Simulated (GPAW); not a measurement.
# LiMoO2 (R-3m): the O K absorption edge

What does one-electron theory with a core hole give for the O K edge of LiMoO2 (R-3m)?

Program: GPAW 26.7.0. Level of theory: X-ray absorption from dipole matrix elements to empty bands, plane-wave PAW LDA. Results are calculated unless marked as measured.

Report form: the programs' logs are mostly left out.

## 1. The starting structure

It takes space group R-3m (No. 166, trigonal). The conventional cell has a = 2.769 Å, b = 2.769 Å, c = 16.050 Å, α = 90.00°, β = 90.00°, γ = 120.00°. Nearest to Mo lie 6 O at 2.12 Å. O has 3 Li at 2.05 Å and 3 Mo at 2.12 Å nearest. Li has 6 O at 2.05 Å nearest. Farther neighbours and most contacts between anions are not listed.

## 2. Ground state of the crystal

The ground state comes first: it tells whether the system has a gap, which decides how the excited electron is treated.

Contents of scf.py:

```python
import numpy as np
from ase import Atoms
from ase.parallel import parprint, paropen
from gpaw import GPAW, PW, FermiDirac, Mixer, MixerDif, setup_paths
from gpaw.test import gen
setup_paths.insert(0, '.')
gen('O', name='nch1s', xcname='LDA', corehole=(1, 0, 0), write_xml=True)
from gpaw.mpi import world
world.barrier()

atoms = Atoms('MoO2Li',
    cell=[[1.38463508, 0.79941944, 5.34983415],
     [-1.38463508, 0.79941944, 5.34983415],
     [0, -1.59883887, 5.34983415]],
    scaled_positions=[[0, 0, 0],
     [0.75360679, 0.75360679, 0.75360679],
     [0.24639321, 0.24639321, 0.24639321],
     [0.5, 0.5, 0.5]],
    pbc=True)
atoms.calc = calc = GPAW(legacy_gpaw=True, mode=PW(500, force_complex_dtype=True), xc='LDA', setups={1: 'nch1s'},
    kpts={'size': (10, 10, 10), 'gamma': True}, occupations=FermiDirac(0.05),
    charge=0, mixer=Mixer(0.1, 5, 50), maxiter=150,
    convergence={'density': 0.0001, 'eigenstates': 1e-6}, txt='scf.txt')
energy = atoms.get_potential_energy() + calc.get_reference_energy()
ef = calc.get_fermi_level()
out = dict(energy=energy, fermi=ef, forces=atoms.get_forces().tolist())
parprint(f'all-electron energy {energy:.4f} eV, Fermi level {ef:.4f} eV')
ev = np.array([[calc.get_eigenvalues(k, s) for k in range(len(calc.get_ibz_k_points()))] for s in range(calc.get_number_of_spins())])
out['homo'], out['lumo'], out['counts'] = ev[ev < ef].max(), ev[ev > ef].min(), sorted(set((ev < ef).sum((0, 2)).tolist()))
out['filled'] = (ev[:, 0] < ef).sum(1).tolist()
import json
with paropen('out.json', 'w') as f:
    json.dump(out, f)
```

The run is started by

```console
OMP_NUM_THREADS=1 mpirun -n 4 gpaw python scf.py
```

Run time: 37 s. Hardware: 4 MPI ranks of Intel Xeon 6975P-C (Granite Rapids), shared host; peak memory 0.27 GiB.

The mesh shows no gap, so the system is treated as a metal and the core electron is put at the Fermi level (neutral cell).

## 3. Spectrum without a core hole, O atom 2

Without a hole the spectrum is the empty density of states of the right symmetry on the absorber, weighted by matrix elements. It needs only the small cell and serves as the baseline. The data set with a hole of occupation 0 only carries the core orbital.

The absorber has 3 Li at 2.05 Å and 3 Mo at 2.12 Å (distorted octahedral, site symmetry 3m).

Contents of xas.py:

```python
import numpy as np
from ase import Atoms
from ase.parallel import parprint, paropen
from gpaw import GPAW, PW, FermiDirac, Mixer, MixerDif, setup_paths
from gpaw.test import gen
setup_paths.insert(0, '.')
gen('O', name='nch1s', xcname='LDA', corehole=(1, 0, 0), write_xml=True)
from gpaw.mpi import world
world.barrier()

atoms = Atoms('MoO2Li',
    cell=[[1.38463508, 0.79941944, 5.34983415],
     [-1.38463508, 0.79941944, 5.34983415],
     [0, -1.59883887, 5.34983415]],
    scaled_positions=[[0, 0, 0],
     [0.75360679, 0.75360679, 0.75360679],
     [0.24639321, 0.24639321, 0.24639321],
     [0.5, 0.5, 0.5]],
    pbc=True)
atoms.calc = calc = GPAW(legacy_gpaw=True, mode=PW(500, force_complex_dtype=True), xc='LDA', setups={1: 'nch1s'},
    kpts={'size': (14, 14, 14), 'gamma': True}, occupations=FermiDirac(0.1),
    charge=0, mixer=Mixer(0.1, 5, 50), maxiter=150,
    convergence={'density': 0.0001, 'eigenstates': 1e-6}, txt='scf.txt')
energy = atoms.get_potential_energy() + calc.get_reference_energy()
ef = calc.get_fermi_level()
out = dict(energy=energy, fermi=ef, forces=atoms.get_forces().tolist())
parprint(f'all-electron energy {energy:.4f} eV, Fermi level {ef:.4f} eV')
ev = np.array([[calc.get_eigenvalues(k, s) for k in range(len(calc.get_ibz_k_points()))] for s in range(calc.get_number_of_spins())])
out['homo'], out['lumo'], out['counts'] = ev[ev < ef].max(), ev[ev > ef].min(), sorted(set((ev < ef).sum((0, 2)).tolist()))
out['filled'] = (ev[:, 0] < ef).sum(1).tolist()

from ase.units import Ha
from gpaw.xas import dipole_matrix_elements
nb = int(calc.get_number_of_electrons() / 2) + 30
top = nb
nscf = calc.fixed_density(kpts={'size': (9, 9, 9), 'gamma': True},
    convergence={'eigenstates': 1.0}, txt='nscf.txt')
nscf.diagonalize_full_hamiltonian(nbands=nb)
cell = atoms.cell.array
ops = [cell.T @ U.T @ np.linalg.inv(cell.T) for U in nscf.wfs.kd.symmetry.op_scc]
E = np.arange(-25, 34, 0.1)
fwhm = np.interp(E, [4, 25], [0.9, 3.5])
Y, X, zero, highest = 0, 0, 1e9, 1e9
for spin in range(nscf.get_number_of_spins()):
    wfs = nscf.wfs
    mine = wfs.bd.get_slice()  # this rank's bands
    A = dipole_matrix_elements(wfs.setups[1])
    eps = np.zeros((wfs.kd.nibzkpts, nb))
    d = np.zeros((3, A.shape[1], wfs.kd.nibzkpts, nb), complex)
    for kpt in wfs.kpt_u:
        if kpt.s == spin and 1 in kpt.P_ani:
            eps[kpt.k, mine] = kpt.eps_n * Ha
            d[:, :, kpt.k, mine] = (kpt.weight * wfs.nspins / 2) ** 0.5 * np.inner(A, kpt.P_ani[1])
    world.sum(eps)
    world.sum(d)
    T = np.einsum('amkn,bmkn->abkn', d, d.conj()).real
    T = sum(np.einsum('ai,ijkn,bj->abkn', R, T, R) for R in ops) / len(ops)
    empty = eps > ef
    zero, highest = min(zero, eps[empty].min()), min(highest, eps[:, top - 1].min())
    lines = [(eps, T, empty)] if spin == 0 else lines + [(eps, T, empty)]
for eps, T, empty in lines:
    f = np.einsum('aakn->akn', T).reshape(3, -1)
    x = eps.ravel() - zero
    w = np.interp(x, E, fwhm) / 2.35482
    g = np.exp(-0.5 * ((E[:, None] - x) / w) ** 2) / (w * (2 * np.pi) ** 0.5)
    Y = Y + (f * empty.ravel()) @ g.T
    X = X + (f * ~empty.ravel()) @ g.T
out.update(E=E.round(2).tolist(), xas=Y.tolist(), xes=X.tolist(), zero=zero, valid=highest - zero, nk=len(eps), nb=nb)
for i in range(0, len(E), 10):
    parprint(f'{E[i]:7.2f}', *(f'{v:10.3e}' for v in Y[:, i]))
import json
with paropen('out.json', 'w') as f:
    json.dump(out, f)
```

The run is started by

```console
OMP_NUM_THREADS=1 mpirun -n 4 gpaw python xas.py
```

Wall time 2.7 min (4 MPI ranks); peak memory 0.47 GiB; 11 min of CPU time.

The O K spectrum, O atom 2, no core hole (energy from the lowest empty level; intensity scaled to a mean of 1 over the first 20 eV; polarised curves are means over the symmetry-equivalent atoms):

```csv
E (eV),isotropic,ε ⊥ c,ε ∥ c
-2.0,0.00,0.00,0.00
-1.0,0.00,0.00,0.00
0.0,0.33,0.34,0.31
1.0,0.54,0.59,0.45
2.0,0.69,0.92,0.24
3.0,2.89,3.28,2.11
4.0,1.54,1.01,2.58
5.0,0.14,0.14,0.16
6.0,0.41,0.49,0.24
7.0,0.64,0.71,0.51
8.0,0.60,0.52,0.75
9.0,1.25,0.75,2.25
10.0,1.77,1.10,3.13
11.0,1.42,1.20,1.85
12.0,1.18,1.34,0.86
13.0,1.51,1.82,0.89
14.0,1.52,1.89,0.79
15.0,1.09,1.40,0.47
16.0,0.72,0.91,0.34
17.0,0.58,0.70,0.33
18.0,0.53,0.64,0.32
19.0,0.44,0.52,0.29
20.0,0.34,0.37,0.28
21.0,0.30,0.27,0.34
22.0,0.33,0.25,0.50
23.0,0.42,0.28,0.70
24.0,0.51,0.34,0.84
25.0,0.56,0.40,0.87
26.0,0.59,0.44,0.89
27.0,0.62,0.47,0.91
28.0,0.64,0.51,0.88
29.0,0.69,0.61,0.84
30.0,0.78,0.76,0.82
31.0,0.89,0.92,0.84
32.0,0.96,1.03,0.83
```

Main maxima below 24 eV (height): 0.6 eV (0.67), 3.2 eV (3.04), 9.9 eV (1.78) and 13.5 eV (1.60). A K edge sees empty p states; the first features are O p mixed into the empty d states of the Mo neighbours, and the broad ones above probably into the cations' higher empty bands.

The same matrix elements for filled bands give the O K emission of O atom 2 (ground-state approximation; energy from the lowest empty level, largest value 1):

```
E (eV)  emission
-24.00      0.00
-23.25      0.00
-22.50      0.00
-21.75      0.00
-21.00      0.00
-20.25      0.00
-19.50      0.00
-18.75      0.01
-18.00      0.00
-17.25      0.00
-16.50      0.00
-15.75      0.00
-15.00      0.00
-14.25      0.00
-13.50      0.00
-12.75      0.00
-12.00      0.00
-11.25      0.00
-10.50      0.00
 -9.75      0.00
 -9.00      0.00
 -8.25      0.10
 -7.50      0.44
 -6.75      0.63
 -6.00      0.72
 -5.25      0.88
 -4.50      0.99
 -3.75      0.66
 -3.00      0.20
 -2.25      0.14
 -1.50      0.17
 -0.75      0.17
  0.00      0.06
  0.75      0.00
  1.50      0.00
  2.25      0.00
  3.00      0.00
```

Emission maxima: -4.6 eV (1.00).

## 4. Supercell without a hole, the energy reference

The photon energy needs a difference of total energies, so the cell and mesh of the coming hole run are first run without a hole.

scf.py, as its differences from that of step 2:

```diff
@@ -10,13 +10,37 @@
 
-atoms = Atoms('MoO2Li',
-    cell=[[1.38463508, 0.79941944, 5.34983415],
-     [-1.38463508, 0.79941944, 5.34983415],
-     [0, -1.59883887, 5.34983415]],
+atoms = Atoms('Mo7O14Li7',
+    cell=[[4.15390524, -0.79941944, -5.34983415],
+     [-2.76927016, -3.19767774, -5.34983415],
+     [-1.38463508, 3.99709718, -5.34983415]],
     scaled_positions=[[0, 0, 0],
+     [0.14285714, 0.57142857, 0.28571429],
+     [0.57142857, 0.28571429, 0.14285714],
+     [0.28571429, 0.14285714, 0.57142857],
+     [0.71428571, 0.85714286, 0.42857143],
+     [0.42857143, 0.71428571, 0.85714286],
+     [0.85714286, 0.42857143, 0.71428571],
+     [0.24639321, 0.24639321, 0.24639321],
+     [0.38925035, 0.81782178, 0.5321075],
+     [0.81782178, 0.5321075, 0.38925035],
+     [0.5321075, 0.38925035, 0.81782178],
+     [0.96067892, 0.10353607, 0.67496464],
+     [0.67496464, 0.96067892, 0.10353607],
+     [0.10353607, 0.67496464, 0.96067892],
      [0.75360679, 0.75360679, 0.75360679],
-     [0.24639321, 0.24639321, 0.24639321],
-     [0.5, 0.5, 0.5]],
+     [0.89646393, 0.32503536, 0.03932108],
+     [0.32503536, 0.03932108, 0.89646393],
+     [0.03932108, 0.89646393, 0.32503536],
+     [0.4678925, 0.61074965, 0.18217822],
+     [0.18217822, 0.4678925, 0.61074965],
+     [0.61074965, 0.18217822, 0.4678925],
+     [0.5, 0.5, 0.5],
+     [0.64285714, 0.07142857, 0.78571429],
+     [0.07142857, 0.78571429, 0.64285714],
+     [0.78571429, 0.64285714, 0.07142857],
+     [0.21428571, 0.35714286, 0.92857143],
+     [0.92857143, 0.21428571, 0.35714286],
+     [0.35714286, 0.92857143, 0.21428571]],
     pbc=True)
-atoms.calc = calc = GPAW(legacy_gpaw=True, mode=PW(500, force_complex_dtype=True), xc='LDA', setups={1: 'nch1s'},
-    kpts={'size': (10, 10, 10), 'gamma': True}, occupations=FermiDirac(0.05),
+atoms.calc = calc = GPAW(legacy_gpaw=True, mode=PW(500, force_complex_dtype=True), xc='LDA', setups={7: 'nch1s'},
+    kpts={'size': (3, 3, 3), 'gamma': True}, occupations=FermiDirac(0.1),
     charge=0, mixer=Mixer(0.1, 5, 50), maxiter=150,
```

The run is started by

```console
OMP_NUM_THREADS=1 mpirun -n 4 gpaw python scf.py
```

It took 71 s on 4 MPI ranks; peak memory 0.48 GiB; 4.7 min of CPU time.

Reference energy: -800161.749 eV with the cores included.

## 5. Spectrum with XCH, O atom 2

The holes are 6.8 Å apart. In GPAW the data set carries the hole's charge, so charge=0 means a charged cell and charge=-1 a neutral one. The excited electron is kept in the cell, where it fills the lowest empty states and screens the hole. After the field has converged, empty bands are computed with the density fixed and the dipole matrix elements are summed.

Contents of xas.py:

```python
import numpy as np
from ase import Atoms
from ase.parallel import parprint, paropen
from gpaw import GPAW, PW, FermiDirac, Mixer, MixerDif, setup_paths
from gpaw.test import gen
setup_paths.insert(0, '.')
gen('O', name='fch1s', xcname='LDA', corehole=(1, 0, 1), write_xml=True)
from gpaw.mpi import world
world.barrier()

atoms = Atoms('Mo7O14Li7',
    cell=[[4.15390524, -0.79941944, -5.34983415],
     [-2.76927016, -3.19767774, -5.34983415],
     [-1.38463508, 3.99709718, -5.34983415]],
    scaled_positions=[[0, 0, 0],
     [0.14285714, 0.57142857, 0.28571429],
     [0.57142857, 0.28571429, 0.14285714],
     [0.28571429, 0.14285714, 0.57142857],
     [0.71428571, 0.85714286, 0.42857143],
     [0.42857143, 0.71428571, 0.85714286],
     [0.85714286, 0.42857143, 0.71428571],
     [0.24639321, 0.24639321, 0.24639321],
     [0.38925035, 0.81782178, 0.5321075],
     [0.81782178, 0.5321075, 0.38925035],
     [0.5321075, 0.38925035, 0.81782178],
     [0.96067892, 0.10353607, 0.67496464],
     [0.67496464, 0.96067892, 0.10353607],
     [0.10353607, 0.67496464, 0.96067892],
     [0.75360679, 0.75360679, 0.75360679],
     [0.89646393, 0.32503536, 0.03932108],
     [0.32503536, 0.03932108, 0.89646393],
     [0.03932108, 0.89646393, 0.32503536],
     [0.4678925, 0.61074965, 0.18217822],
     [0.18217822, 0.4678925, 0.61074965],
     [0.61074965, 0.18217822, 0.4678925],
     [0.5, 0.5, 0.5],
     [0.64285714, 0.07142857, 0.78571429],
     [0.07142857, 0.78571429, 0.64285714],
     [0.78571429, 0.64285714, 0.07142857],
     [0.21428571, 0.35714286, 0.92857143],
     [0.92857143, 0.21428571, 0.35714286],
     [0.35714286, 0.92857143, 0.21428571]],
    pbc=True)
atoms.calc = calc = GPAW(legacy_gpaw=True, mode=PW(500, force_complex_dtype=True), xc='LDA', setups={7: 'fch1s'},
    kpts={'size': (3, 3, 3), 'gamma': True}, occupations=FermiDirac(0.1),
    charge=-1, mixer=Mixer(0.1, 5, 50), maxiter=150,
    convergence={'density': 0.0001, 'eigenstates': 1e-6}, txt='scf.txt')
energy = atoms.get_potential_energy() + calc.get_reference_energy()
ef = calc.get_fermi_level()
out = dict(energy=energy, fermi=ef, forces=atoms.get_forces().tolist())
parprint(f'all-electron energy {energy:.4f} eV, Fermi level {ef:.4f} eV')
ev = np.array([[calc.get_eigenvalues(k, s) for k in range(len(calc.get_ibz_k_points()))] for s in range(calc.get_number_of_spins())])
out['homo'], out['lumo'], out['counts'] = ev[ev < ef].max(), ev[ev > ef].min(), sorted(set((ev < ef).sum((0, 2)).tolist()))
out['filled'] = (ev[:, 0] < ef).sum(1).tolist()

from ase.units import Ha
from gpaw.xas import dipole_matrix_elements
nb = int(calc.get_number_of_electrons() / 2) + 186
top, nb = nb, nb + 8 + nb // 12
nscf = calc.fixed_density(kpts={'size': (4, 4, 4), 'gamma': True}, nbands=nb,
    convergence={'bands': top, 'eigenstates': 5e-3}, maxiter=60, txt='nscf.txt')
cell = atoms.cell.array
ops = [cell.T @ U.T @ np.linalg.inv(cell.T) for U in nscf.wfs.kd.symmetry.op_scc]
E = np.arange(-6, 34, 0.1)
fwhm = np.interp(E, [4, 25], [0.9, 3.5])
Y, X, zero, highest = 0, 0, 1e9, 1e9
for spin in range(nscf.get_number_of_spins()):
    wfs = nscf.wfs
    mine = wfs.bd.get_slice()  # this rank's bands
    A = dipole_matrix_elements(wfs.setups[7])
    eps = np.zeros((wfs.kd.nibzkpts, nb))
    d = np.zeros((3, A.shape[1], wfs.kd.nibzkpts, nb), complex)
    for kpt in wfs.kpt_u:
        if kpt.s == spin and 7 in kpt.P_ani:
            eps[kpt.k, mine] = kpt.eps_n * Ha
            d[:, :, kpt.k, mine] = (kpt.weight * wfs.nspins / 2) ** 0.5 * np.inner(A, kpt.P_ani[7])
    world.sum(eps)
    world.sum(d)
    T = np.einsum('amkn,bmkn->abkn', d, d.conj()).real
    T = sum(np.einsum('ai,ijkn,bj->abkn', R, T, R) for R in ops) / len(ops)
    empty = eps > ef
    zero, highest = min(zero, eps[empty].min()), min(highest, eps[:, top - 1].min())
    lines = [(eps, T, empty)] if spin == 0 else lines + [(eps, T, empty)]
for eps, T, empty in lines:
    f = np.einsum('aakn->akn', T).reshape(3, -1)
    x = eps.ravel() - zero
    w = np.interp(x, E, fwhm) / 2.35482
    g = np.exp(-0.5 * ((E[:, None] - x) / w) ** 2) / (w * (2 * np.pi) ** 0.5)
    Y = Y + (f * empty.ravel()) @ g.T
    X = X + (f * ~empty.ravel()) @ g.T
out.update(E=E.round(2).tolist(), xas=Y.tolist(), xes=X.tolist(), zero=zero, valid=highest - zero, nk=len(eps), nb=nb)
for i in range(0, len(E), 10):
    parprint(f'{E[i]:7.2f}', *(f'{v:10.3e}' for v in Y[:, i]))
import json
with paropen('out.json', 'w') as f:
    json.dump(out, f)
```

The run is started by

```console
OMP_NUM_THREADS=1 mpirun -n 4 gpaw python xas.py
```

Elapsed: 5.2 min, on 4 MPI ranks; peak memory 0.97 GiB; 21 min of CPU time.

The O K spectrum, O atom 2, excited-electron core hole (neutral cell) (energy from the lowest empty level; intensity scaled to a mean of 1 over the first 20 eV; polarised curves are means over the symmetry-equivalent atoms):

| E (eV) | isotropic | ε ⊥ c | ε ∥ c |
| --- | --- | --- | --- |
| -2.0 | 0.00 | 0.00 | 0.00 |
| -1.0 | 0.00 | 0.00 | 0.00 |
| 0.0 | 0.37 | 0.39 | 0.33 |
| 1.0 | 0.49 | 0.56 | 0.35 |
| 2.0 | 2.27 | 2.41 | 2.01 |
| 3.0 | 1.79 | 1.69 | 1.99 |
| 4.0 | 0.35 | 0.26 | 0.54 |
| 5.0 | 0.12 | 0.15 | 0.05 |
| 6.0 | 0.63 | 0.67 | 0.54 |
| 7.0 | 1.18 | 0.91 | 1.73 |
| 8.0 | 1.78 | 0.90 | 3.55 |
| 9.0 | 1.92 | 1.52 | 2.73 |
| 10.0 | 1.53 | 1.72 | 1.14 |
| 11.0 | 1.26 | 1.61 | 0.55 |
| 12.0 | 1.32 | 1.70 | 0.55 |
| 13.0 | 1.37 | 1.70 | 0.71 |
| 14.0 | 0.98 | 1.20 | 0.52 |
| 15.0 | 0.62 | 0.77 | 0.32 |
| 16.0 | 0.49 | 0.59 | 0.30 |
| 17.0 | 0.47 | 0.55 | 0.32 |
| 18.0 | 0.46 | 0.53 | 0.34 |
| 19.0 | 0.40 | 0.43 | 0.35 |
| 20.0 | 0.35 | 0.33 | 0.40 |
| 21.0 | 0.37 | 0.27 | 0.57 |
| 22.0 | 0.48 | 0.30 | 0.85 |
| 23.0 | 0.62 | 0.38 | 1.09 |
| 24.0 | 0.71 | 0.48 | 1.17 |
| 25.0 | 0.77 | 0.57 | 1.16 |
| 26.0 | 0.81 | 0.64 | 1.14 |
| 27.0 | 0.84 | 0.71 | 1.11 |
| 28.0 | 0.89 | 0.82 | 1.02 |
| 29.0 | 0.99 | 1.01 | 0.94 |
| 30.0 | 1.12 | 1.21 | 0.93 |
| 31.0 | 1.19 | 1.33 | 0.92 |
| 32.0 | 1.17 | 1.33 | 0.86 |

Main maxima below 24 eV (height): 2.4 eV (3.04), 8.6 eV (1.97) and 12.7 eV (1.41). 

The total-energy difference is 534.46 eV. One term is added: -8.83 eV, since the hole is spin-paired here and a spin-polarised one costs that much less in the free atom (computed apart). The photon energy is then 525.63 eV. The functional leaves an error in such absolute values: in the free atom LDA prices this hole 4.1 eV below PBE (computed apart), and PBE is itself good to a few eV.

## 6. Spectrum with HCH, O atom 2

The holes are 6.8 Å apart. The data set carries half a charge, which charge=0 leaves uncompensated but for the background. Half a hole is Slater's transition state, a compromise that weakens the attraction. After the field has converged, empty bands are computed with the density fixed and the dipole matrix elements are summed.

Changed against the first core-hole run: core hole from full to half.

xas.py, as its differences from that of step 5:

```diff
@@ -6,3 +6,3 @@
 setup_paths.insert(0, '.')
-gen('O', name='fch1s', xcname='LDA', corehole=(1, 0, 1), write_xml=True)
+gen('O', name='hch1s', xcname='LDA', corehole=(1, 0, 0.5), write_xml=True)
 from gpaw.mpi import world
@@ -43,5 +43,5 @@
     pbc=True)
-atoms.calc = calc = GPAW(legacy_gpaw=True, mode=PW(500, force_complex_dtype=True), xc='LDA', setups={7: 'fch1s'},
+atoms.calc = calc = GPAW(legacy_gpaw=True, mode=PW(500, force_complex_dtype=True), xc='LDA', setups={7: 'hch1s'},
     kpts={'size': (3, 3, 3), 'gamma': True}, occupations=FermiDirac(0.1),
-    charge=-1, mixer=Mixer(0.1, 5, 50), maxiter=150,
+    charge=0, mixer=Mixer(0.1, 5, 50), maxiter=150,
     convergence={'density': 0.0001, 'eigenstates': 1e-6}, txt='scf.txt')
```

The job ended after 5.3 min (4 MPI ranks; peak memory 0.97 GiB).

```
E (eV)  first run  this run
  -2.0       0.00      0.00
  -1.0       0.00      0.01
   0.0       0.37      0.44
   1.0       0.49      0.46
   2.0       2.27      1.34
   3.0       1.79      2.89
   4.0       0.35      0.68
   5.0       0.12      0.10
   6.0       0.63      0.44
   7.0       1.18      0.74
   8.0       1.78      0.91
   9.0       1.92      1.78
  10.0       1.53      1.76
  11.0       1.26      1.31
  12.0       1.32      1.28
  13.0       1.37      1.55
  14.0       0.98      1.33
  15.0       0.62      0.85
  16.0       0.49      0.59
  17.0       0.47      0.52
  18.0       0.46      0.49
  19.0       0.40      0.42
  20.0       0.35      0.34
  21.0       0.37      0.32
  22.0       0.48      0.39
  23.0       0.62      0.50
  24.0       0.71      0.59
  25.0       0.77      0.64
  26.0       0.81      0.67
  27.0       0.84      0.70
  28.0       0.89      0.73
  29.0       0.99      0.80
  30.0       1.12      0.92
  31.0       1.19      1.02
  32.0       1.17      1.06
```

Against the first run the r.m.s. difference is 32 %. A shift of +0.4 eV leaves 16 %. The highest intensity below 16 eV goes from 2.4 eV (3.04) to 2.8 eV (3.07).

(Part 1 of 2 ends here.)

[Logs are printed without paths, hosts, clocks, repeated set-up lines and the standing remarks that a program may print on its own settings, such as how far it seeks lower states.]

[Hosts, paths, dates, database ids (printed as entryN), source tags and the programs' standing remarks are cut or masked in the printed files.]

[Lists of maxima count a maximum above −3 eV only where it reaches 4 % of the highest in the window and stands out from its surroundings by 2 % of it (1.5 % where it reaches 55 %); shoulders and weaker maxima are passed over, and of the rest the first, up to two pre-edge ones and the few strongest are named.]
